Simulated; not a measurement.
Rows from a G0W0 calculation on WO3 (P4/ncc) (G0W0 on LDA, plane waves, PAW; 4×4×2 mesh, 1010 empty bands, screening to 160 eV), in eV. Spin-orbit coupling is left out.

```csv
row,k,band,start,Σx,Σc at the solution,Vxc
A,Γ,v2,5.672,-26.135,4.558,-21.385
B,Γ,c1,6.463,-15.595,-4.244,-20.610
C,"(0.000, 0.000, -0.500)",c1,6.467,-15.568,-4.255,-20.595
D,Γ,c2,6.470,-15.538,-4.266,-20.576
E,Γ,v1,5.673,-26.153,4.562,-21.399
F,"(0.000, 0.000, -0.500)",v1,5.673,-26.151,4.564,-21.395
```

Question: Work out each quasiparticle level and how far it moved.

The quasiparticle equation reads E = start + Σx + Σc(E) − Vxc.

```csv
row,E (eV),shift (eV)
A,5.480,−0.192
B,7.234,+0.771
C,7.238,+0.772
D,7.242,+0.772
E,5.481,−0.192
F,5.481,−0.192
```

Limits: not at the basis limit; no spin-orbit coupling; coarse k mesh.

Cost of the run (G0W0, LDA, WO3, 16 atoms, k-mesh 4×4×2, cutoff 420 eV, 1010 empty bands, screening cutoff 160 eV, contour deformation): 1.7 min of wall time on 1 × NVIDIA H100 80GB HBM3 (shared by up to 6 runs) with 3 threads of AMD EPYC 7R13 (Zen 3), shared host.

[Paths, hosts, dates, memory and timing lines, banners, echoed tables and standing remarks are left out of the program output.]

[Logs are printed without paths, hosts, clocks, repeated set-up lines and the standing remarks that a program may print on its own settings, such as how far it seeks lower states.]

[Runs of the session that timed out or met a known fault of the program may be left out.]

[Cells called generated may have been cut or substituted from an entry of the Crystallography Open Database or the Materials Project.]

[Hosts, paths, dates, database ids (printed as entryN), source tags and the programs' standing remarks are cut or masked in the printed files.]
